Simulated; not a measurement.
# Germanium (Fd-3m, 2 atoms a cell): how G0W0 depends on its starting point

Aim: G0W0 for Germanium (Fd-3m, 2 atoms a cell) on several starting functionals, at one mesh, band count and screening cutoff.

Calculated with an electronic-structure code; G0W0 on several functionals, plane waves, PAW.

In doubt: masses and optical values from hybrid runs of this build are listed as unsure (step 3), which bears on the screening that GW takes from such a start.

### 1. The starting structure

It takes space group Fd-3m (No. 227, cubic). Conventional cell: a = 5.658 Å, b = 5.658 Å, c = 5.658 Å, α = 90.00°, β = 90.00°, γ = 90.00°. Nearest to Ge lie 4 Ge at 2.45 Å.

Coordinates:

```cif
data_structure
_symmetry_space_group_name_H-M 'P 1'
_symmetry_Int_Tables_number 1
_cell_length_a 4.0007
_cell_length_b 4.0007
_cell_length_c 4.0007
_cell_angle_alpha 60.000
_cell_angle_beta 60.000
_cell_angle_gamma 60.000
_cell_volume 45.28
loop_
_atom_site_label
_atom_site_type_symbol
_atom_site_fract_x
_atom_site_fract_y
_atom_site_fract_z
_atom_site_occupancy
Ge1 Ge 0.00000 0.00000 0.00000 1
Ge2 Ge 0.25000 0.25000 0.25000 1
```

The cell and positions come from the Crystallography Open Database and are kept as given unless a step says otherwise.

### 2. G0W0 on r2SCAN

G0W0 replaces the xc potential by the self-energy, built once from these orbitals. Only a window of levels is corrected, while the sums run over the empty bands that the input names. This step takes PAW set soft_1 files.

This step: G0W0 on r2SCAN, plane waves, PAW; PAW set soft_1.

File input.yaml:

```yaml
crystal:
  lattice:
    - [0.0, 2.82891, 2.82891]
    - [2.82891, 0.0, 2.82891]
    - [2.82891, 2.82891, 0.0]
  atoms:
    - { symbol: Ge, position: [0.0, 0.0, 0.0] }
    - { symbol: Ge, position: [0.25, 0.25, 0.25] }
kpoints:
  mp_grid: { grid: [6, 6, 6] }
hamiltonian:
  xc: r2scan
  pseudopotentials: { kind: paw, paw: { folder: soft_1 } }
scf:
  occupations: { method: fixed }
gw:
  n_empty_bands: 102
  ecut_chi: 100
  qp_bands: [v2, c2]
  qp_kpoints: band_edges
  screening: { model: contour_deformation }
```

Started as:

```
dft run input.yaml --threads 4 --pin off --max-ram 138240MiB --backend cuda --events-out ev --progress --plain --runs-dir out --devices 1 --max-vram 26GiB
```

Numbers of over 12 decimals in the logs are rounded to 6 here.

The log of the run:

```text
GPUs: using 1 of 1 available (devices: 1).
Engine: dft, x86_64-unknown-linux-gnu
Pseudopotentials: kind: paw
Pseudopotential: Ge, paw, valence charge 14, recommended cutoff 500 eV (meta_gga), soft_1/Ge.paw
Functional definition: r2SCAN
  parameter k0 = 0.174
  parameter k1 = 0.065
  parameter a1 = 4.9479
  exchange = r2scan_x(k0 = k0, k1 = k1, a1 = a1)
  correlation = r2scan_c
device memory: the entry about to start is reckoned to put 0.7 GiB on a device that reports 53.3 GiB free (of which the cap on the GPU budget leaves the run 26.0 GiB)
GPU FFT provider: cuFFT
GPU libraries: cuBLAS 13.8.2, cuFFT 12.4.0, cuSOLVER 12.3.4
Crystal: 2 atoms, lattice volume = 45.278 Å³
Basis set: ecut = 500 eV, 1139 PW (Γ), exchange–correlation on 120×120×120 points (64 copies of the dense FFT grid, shifted against one another)
Bands: 18, of which v1, the nominal top of the filled ones, is band 14 counted from 1 (13 counted from 0)
Symmetry: 48 space group operations
Space group: Fd-3m (ITA 227), of the structure as read, at distance tolerance 3.6e-5 Å
k-points: 16 of 216
Non-local potential: Ge, projectors of the file, l = 0: 2, l = 1: 2, l = 2: 3, l = 3: 1
PAW form: soft (Blöchl's): semilocal exchange-correlation on the pseudo side does not see the compensation charge
PAW frozen core: Ge, regenerated for the run's functional (the file was generated under x = pbe(κ = 0.804, μ = 0.219515), c = pbe(β = 0.066725))
PAW one-centre angular grid: Ge, 590 points (default); XC on 160 Gauss nodes
Initial density: superposition of atomic densities (chi_scale 0.1, normalization cell)
Initial wavefunctions: pseudopotential atomic-orbital guess
GPU buffer pool allocated for 27000 grid points (all kernels)
GPU transforms: local potential and band sums: pruned to the plane-wave sphere, on 30×30×30
Functional: x = r2scan, c = r2scan; τ floored in thin density (d = 2e-4 eV/Å³)
iter 1 solved again at ethr=1.79e-3 eV; its pass at ethr=3.10e-3 eV (dr2=5.00e-1 eV) is discarded
SCF iter   1: F=—  HF=-8605.718191 eV  |F-HF|=—  |Δ(HF+E_count)|=         —  Δρ=3.84e-2  dr2=5.01e-1  dr2_τ=4.81e-3  ethr=1.79e-3  ⟨swp⟩=1.0  Hψ=1632  notcnv=0  defer=7
preconditioner: auto → none  [insulator: Δε(μ)=0.166 eV  Ē_g=24.342 eV  n_scr=14 (ndim 8)  ℏωp=29.2 eV  f_vac=0.000  ε∞_Penn≈2.4]
SCF iter   2: F=—  HF=-8605.761014 eV  |F-HF|=—  |Δ(HF+E_count)|=   4.28e-2  Δρ=1.95e-2  dr2=1.06e-1  dr2_τ=7.06e-4  ethr=1.79e-3  ⟨swp⟩=2.0  Hψ=325  notcnv=0  defer=27
SCF iter   3: F=—  HF=-8605.793023 eV  |F-HF|=—  |Δ(HF+E_count)|=   3.20e-2  Δρ=3.03e-3  dr2=1.69e-3  dr2_τ=3.45e-5  ethr=3.80e-4  ⟨swp⟩=3.0  Hψ=549  notcnv=0  defer=27
SCF iter   4: F=—  HF=-8605.791308 eV  |F-HF|=—  |Δ(HF+E_count)|=   1.71e-3  Δρ=6.51e-4  dr2=7.30e-5  dr2_τ=9.86e-7  ethr=6.04e-6  ⟨swp⟩=2.1  Hψ=551  notcnv=0  defer=27
SCF iter   5: F=—  HF=-8605.791341 eV  |F-HF|=—  |Δ(HF+E_count)|=   3.28e-5  Δρ=1.26e-4  dr2=2.87e-6  dr2_τ=4.45e-8  ethr=2.61e-7  ⟨swp⟩=2.0  Hψ=512  notcnv=0  defer=27
SCF iter   6: F=-8605.791342 eV  HF=-8605.791342 eV  |F-HF|=3.93e-9  |Δ(HF+E_count)|=   9.81e-7  Δρ=3.93e-6  dr2=1.48e-9  dr2_τ=8.94e-11  ethr=3.57e-10  ⟨swp⟩=3.9  Hψ=1248  notcnv=0
SCF 1 converged in 6 iterations: F = -8605.791342 eV  dr2 = 1.48e-9
  greatest PAW one-centre occupation: 0.998 electrons in one spin orbital (limit 2), on the Ge atom at site 0 (counted from 0), in its partial waves of l = 2
device memory: the entry about to start is reckoned to put 0.8 GiB on a device that reports 53.3 GiB free (of which the cap on the GPU budget leaves the run 26.0 GiB)
NSCF: frozen V_eff on 16 k-points, pencils in batches of 32, up to order 72
the band table was solved once the SCF had ended and its energy, with any forces and stress, was formed, with the checks that follow a solve (1443 applications of the Hamiltonian). They found nothing against the state; the energy, forces and stress were not computed again (output.eigenvalues in the input reference)
device memory: the entry about to start is reckoned to put 2.9 GiB on a device that reports 53.2 GiB free (of which the cap on the GPU budget leaves the run 26.0 GiB)
NSCF: frozen V_eff on 16 k-points
G₀W₀ screening: q 1/16
[... further progress lines ...]
device memory: the entry about to start is reckoned to put 0.4 GiB on a device that reports 53.1 GiB free (of which the cap on the GPU budget leaves the run 26.0 GiB)
NSCF: frozen V_eff on 1 k-points
device memory: the entry about to start is reckoned to put 0.4 GiB on a device that reports 53.1 GiB free (of which the cap on the GPU budget leaves the run 26.0 GiB)
NSCF: frozen V_eff on 1 k-points
SCF converged after 6 iterations
Free energy (F): -8605.791342 eV
Harris-Foulkes:  -8605.791342 eV  (|F-HF|=3.93e-9)
Internal energy: -8605.791342 eV  (E = F + TS)
E sigma→0 (E₀):  -8605.791342 eV
Fermi energy:    8.352473 eV
--- Per-component energies (eV) ---
  E_band       = -318.670435
  E_kinetic    = 185.144849
  E_local      = -4502.984979  (includes V_loc(G=0)·N_el)
  E_nonlocal   = 437.077716
  E_hartree    = 2149.160516
  E_xc         = -131.780265
  E_vxc        = -136.699898  (∫ρ·V_xc dr)
  E_paw        = -4053.102942  (= ΣΔE_a)
  E_vpaw       = -606.674676  (= ΣTr[D̂ρ^β])
  E_aug_tail   = -0.000008  (compensation charges beyond the density's cutoff)
  E_vtau       = 7.144819  (kinetic-family band-sum trace: ∫τ·v_τ [+ j·A + Jᵃ·Aᵃ] dr)
  E_ewald      = -2687.134708
  E_core_change = -2.171521  (= ΣΔE_core)
  E_smearing   = -0.000000  (= −TS)
  E_closure    = -0.000000  (closes the sum)
  Σ components = -8605.791342   (vs F -8605.791342, Δ=0.00e0)
--- Band table (eV; the first three rows and the last of 16) ---
  k-point 0: bands = [... 10 lower, -4.9424, 8.3525, 8.3525, 8.3525, 8.7961, 11.0783, 11.0783, 11.0783]
  k-point 1: bands = [... 10 lower, -4.5893, 5.1604, 7.8042, 7.8042, 9.6005, 11.8074, 11.8074, 12.8856]
  k-point 2: bands = [... 10 lower, -3.6103, 2.0807, 7.1228, 7.1228, 9.0465, 12.3813, 12.3813, 15.9128]
  k-point 15: bands = [... 10 lower, -0.7794, -0.7794, 4.4752, 4.4752, 11.3405, 11.3405, 15.3812, 15.3812]
--- G₀W₀: contour deformation, 8 samples at zero and on the imaginary axis and 2 off it, 216 q-points, 102 empty bands' worth ---
  eigenvalues of the whole cell's RPA ε∞ on this k-mesh (on a slab, of 1 + 4πα/V) = 90.3470, 90.3470, 90.3470; static W/v taken at q = 0 is 0.011068
  bands read: the sum over 116 bands ends inside a degenerate multiplet in 2 slots, whose members it reads at an even weight; the widest, k=2: bands 116 to 117 (counted from 1) at 1/2 each
  gw.qp_kpoints: band_edges: 9 of 16 stored k-points solved, in 1 pass; an edge of the gap read off the rows below is read off those points alone
    valence top: of the k-points left out ik 8 came nearest to being solved in a further pass, in band 14 (counted from 1, as in the quasiparticle table): it holds the edge there only if its correction is more favourable than any solved in that band by at least 0.730 eV; those differ by 0.044 eV
    conduction bottom: of the k-points left out ik 10 came nearest to being solved in a further pass, in band 15 (counted from 1, as in the quasiparticle table): it holds the edge there only if its correction is more favourable than any solved in that band by at least 0.604 eV; those differ by 0.442 eV
    ik  band        ε_KS         Σx   Σc(E_QP)       V_xc       Z   E_QP_lin       E_QP  E_QP is
     0    13      8.3525   -15.5382     0.7242   -14.6486  0.7666     8.1859     8.1870  root
     0    14      8.3525   -15.5382     0.7242   -14.6486  0.7666     8.1859     8.1870  root
     0    15      8.7961   -12.8800    -3.6676   -16.9385  0.7679     9.1973     9.1870  root
     0    16     11.0783    -8.4082    -4.0164   -12.5751  0.7561    11.2298    11.2288  root
     1    13      7.8042   -15.2419     0.8376   -14.2436  0.7631     7.6425     7.6436  root
     1    14      7.8042   -15.2419     0.8376   -14.2436  0.7631     7.6425     7.6436  root
     1    15      9.6005   -10.3407    -3.6970   -14.2617  0.7664     9.8268     9.8244  root
     1    16     11.8074    -8.5380    -4.2066   -12.8764  0.7499    11.9400    11.9392  root
     2    13      7.1228   -15.2707     1.1291   -13.9720  0.7575     6.9519     6.9532  root
     2    14      7.1228   -15.2707     1.1291   -13.9720  0.7575     6.9519     6.9532  root
     2    15      9.0465   -10.0590    -3.5763   -13.8095  0.7701     9.2220     9.2207  root
     2    16     12.3813    -7.8859    -4.4183   -12.3798  0.7454    12.4571    12.4569  root
     3    13      6.8705   -15.3218     1.2464   -13.9021  0.7552     6.6958     6.6971  root
     3    14      6.8705   -15.3218     1.2464   -13.9021  0.7552     6.6958     6.6971  root
     3    15      8.8175   -10.1146    -3.5211   -13.7994  0.7711     8.9822     8.9811  root
     3    16     12.3559    -7.5339    -4.3991   -11.9763  0.7474    12.3993    12.3992  root
     4    13      7.0038   -14.9348     1.0792   -13.6851  0.7566     6.8322     6.8334  root
     4    14      7.0038   -14.9348     1.0792   -13.6851  0.7566     6.8322     6.8334  root
     4    15     10.1385    -7.9412    -3.7594   -11.7480  0.7666    10.1860    10.1859  root
     4    16     11.4519   -10.7432    -4.1284   -15.0937  0.7524    11.6763    11.6740  root
     6    13      5.1446   -14.9353     1.7088   -13.0492  0.7352     4.9660     4.9674  root
     6    14      6.2851   -15.1340     1.4386   -13.5127  0.7488     6.1008     6.1024  root
     6    15     10.2363    -8.9301    -3.8224   -12.8412  0.7654    10.3252    10.3250  root
     6    16     12.4604    -8.0175    -4.4770   -12.5418  0.7464    12.5077    12.5075  root
[...]
12    13      5.1294   -15.0794     1.9199   -12.9706  0.7320     4.9386     4.9406  root
    12    14      5.1294   -15.0794     1.9199   -12.9706  0.7320     4.9386     4.9406  root
    12    15      9.3348    -7.4329    -3.6559   -11.0376  0.7743     9.2838     9.2836  root
    12    16      9.3348    -7.4329    -3.6559   -11.0376  0.7743     9.2838     9.2836  root
    15    13      4.4752   -14.6161     2.1078   -12.3035  0.7229     4.2683     4.2704  root
    15    14      4.4752   -14.6161     2.1078   -12.3035  0.7229     4.2683     4.2704  root
    15    15     11.3405    -7.6957    -4.1762   -11.8713  0.7569    11.3399    11.3399  root
    15    16     11.3405    -7.6957    -4.1762   -11.8713  0.7569    11.3399    11.3399  root
```

The job ended after 11 s (1 × NVIDIA H100 80GB HBM3 (shared by 3 runs) with 4 threads of AMD EPYC 7R13 (Zen 3), shared host; peak memory 1.2 GiB).

Reading the cycles: dr2 is the Hartree energy of the density residual (eV), the measure of convergence; HF is the Harris–Foulkes estimate of the energy, which meets the free energy F at convergence.

Numbers from this step:

| Property | Result |
| --- | --- |
| bands summed | 116 |
| RPA ε∞ on this mesh (eigenvalues) | 90.35, 90.35, 90.35 |
| plane waves in the screening matrix | 113 |
| q-points in the mesh | 216 |
| G0W0 gap on the mesh | 0.7941 eV |
| k of the valence top | 0, 0, 0 |
| k of the conduction bottom | 0, 0, -0.5 |
| starting gap on the mesh | 0.4437 eV |
| Z at the valence top | 0.7666 |
| Z at the conduction bottom | 0.7711 |
| least direct G0W0 gap on the computed points | 1.000 eV |

The gap on the mesh goes from 0.44 eV to 0.79 eV, a correction of +0.35 eV, though a band edge has moved to another state.

### 3. G0W0 on HSE06

The same correction from a different start measures what one shot leaves open.

This step: G0W0 on HSE06, plane waves, PAW; PAW set soft_1.

Edit input.yaml of step 2 so:

```diff
@@ -11,3 +11,3 @@
 hamiltonian:
-  xc: r2scan
+  xc: hse06
   pseudopotentials: { kind: paw, paw: { folder: soft_1 } }
```

The log of the run:

```text
GPUs: using 1 of 1 available (devices: 1).
[...]
davidson cushion auto → on  (no smearing: the cushion is to keep the highest requested band from converging to the state above it; pin scf.eigensolver.cushion to override)
[...]
GPU FFT provider: cuFFT
GPU libraries: cuBLAS 13.8.2, cuFFT 12.4.0, cuSOLVER 12.3.4
Crystal: 2 atoms, lattice volume = 45.278 Å³
Basis set: ecut = 420 eV, 893 PW (Γ)
Bands: 18, of which v1, the nominal top of the filled ones, is band 14 counted from 1 (13 counted from 0)
Symmetry: 48 space group operations
[...]
k-points: 16 of 216
[...]
GPU buffer pool allocated for 19683 grid points (all kernels)
[...]
SCF iter   1: F=—  HF=-8589.912841 eV  |F-HF|=—  |Δ(HF+E_count)|=         —  Δρ=3.56e-2  dr2=4.54e-1  ethr=1.00e-1  ⟨swp⟩=4.7  Hψ=839  notcnv=0
[...]
SCF iter   7: F=-8589.909502 eV  HF=-8589.909502 eV  |F-HF|=3.89e-9  |Δ(HF+E_count)|=   7.96e-8  Δρ=2.77e-6  dr2=1.55e-9  ethr=6.23e-10  ⟨swp⟩=3.9  Hψ=944  notcnv=0
SCF 1 converged in 7 iterations: F = -8589.909502 eV  dr2 = 1.55e-9
[...]
GPU FFT provider: cuFFT
GPU libraries: cuBLAS 13.8.2, cuFFT 12.4.0, cuSOLVER 12.3.4
[...]
GPU buffer pool allocated for 19683 grid points (all kernels)
[...]
Free energy (F): -8591.699961 eV
Frozen-core exchange: fock
[...]
Internal energy: -8591.699961 eV  (E = F + TS)
E sigma→0 (E₀):  -8591.699961 eV
Fermi energy:    8.228966 eV
[...]
--- Band table (eV; the first three rows and the last of 16) ---
  k-point 0: bands = [... 10 lower, -5.8176, 8.2290, 8.2290, 8.2290, 9.0986, 11.4392]
  k-point 1: bands = [... 10 lower, -5.4445, 4.9527, 7.6807, 7.6807, 9.8822, 12.1725]
  k-point 2: bands = [... 10 lower, -4.4067, 1.6393, 6.9720, 6.9720, 9.2821, 12.7266]
  k-point 15: bands = [... 10 lower, -1.3950, -1.3950, 4.1760, 4.1760, 11.5802, 11.5802]
  guard bands above this table: 2 of the run's 18 bands. The solve was not asked for them (output.publish_guard_bands: true or output.eigenvalues: true publishes all)
[...]
0    13      8.2290   -15.4400     0.7258   -14.5868  0.7855     8.1012     8.1016  root
     0    14      8.2290   -15.4400     0.7258   -14.5868  0.7855     8.1012     8.1016  root
     0    15      9.0986   -12.5866    -3.6360   -16.4347  0.7870     9.3117     9.3108  root
     0    16     11.4392    -8.1858    -3.9299   -12.0102  0.7751    11.3340    11.3337  root
     1    13      7.6807   -15.1857     0.8343   -14.2290  0.7823     7.5580     7.5583  root
     1    14      7.6807   -15.1857     0.8343   -14.2290  0.7823     7.5580     7.5583  root
     1    15      9.8822   -10.0950    -3.6601   -13.7931  0.7854     9.9202     9.9202  root
     1    16     12.1725    -8.2816    -4.1110   -12.2684  0.7690    12.0486    12.0482  root
[...]
15    13      4.1760   -14.5461     1.9926   -12.5055  0.7434     4.1279     4.1280  root
    15    14      4.1760   -14.5461     1.9926   -12.5055  0.7434     4.1279     4.1280  root
    15    15     11.5802    -7.4117    -4.0791   -11.3153  0.7768    11.4055    11.4048  root
    15    16     11.5802    -7.4117    -4.0791   -11.3153  0.7768    11.4055    11.4048  root
```

Wall time 21 s (1 × NVIDIA H100 80GB HBM3 (shared by 3 runs) with 4 threads); peak memory 1.5 GiB; 33 s of CPU time.

Numbers from this step:

* bands summed: 116
* RPA ε∞ on this mesh (eigenvalues): 27.50, 27.50, 27.50
* plane waves in the screening matrix: 113
* q-points in the mesh: 216
* G0W0 gap on the mesh: 0.9498 eV
* k of the valence top: 0, 0, 0
* k of the conduction bottom: 0, 0, -0.5
* starting gap on the mesh: 0.8090 eV
* Z at the valence top: 0.7855
* Z at the conduction bottom: 0.7901
* least direct G0W0 gap on the computed points: 1.209 eV

Against the run with 6×6×6 mesh, 102 empty bands, screening to 100 eV, PAW set soft_1 files on r2SCAN, the gap moves by +0.16 eV, while the start moved by +0.37 eV.

(Part 1 of 2 ends here.)

[Paths, hosts, dates, memory and timing lines, banners, echoed tables and standing remarks are left out of the program output.]

[Logs are printed without paths, hosts, clocks, repeated set-up lines and the standing remarks that a program may print on its own settings, such as how far it seeks lower states.]

[Runs of the session that timed out or met a known fault of the program may be left out.]

[Cells called generated may have been cut or substituted from an entry of the Crystallography Open Database or the Materials Project.]

[Hosts, paths, dates, database ids (printed as entryN), source tags and the programs' standing remarks are cut or masked in the printed files.]
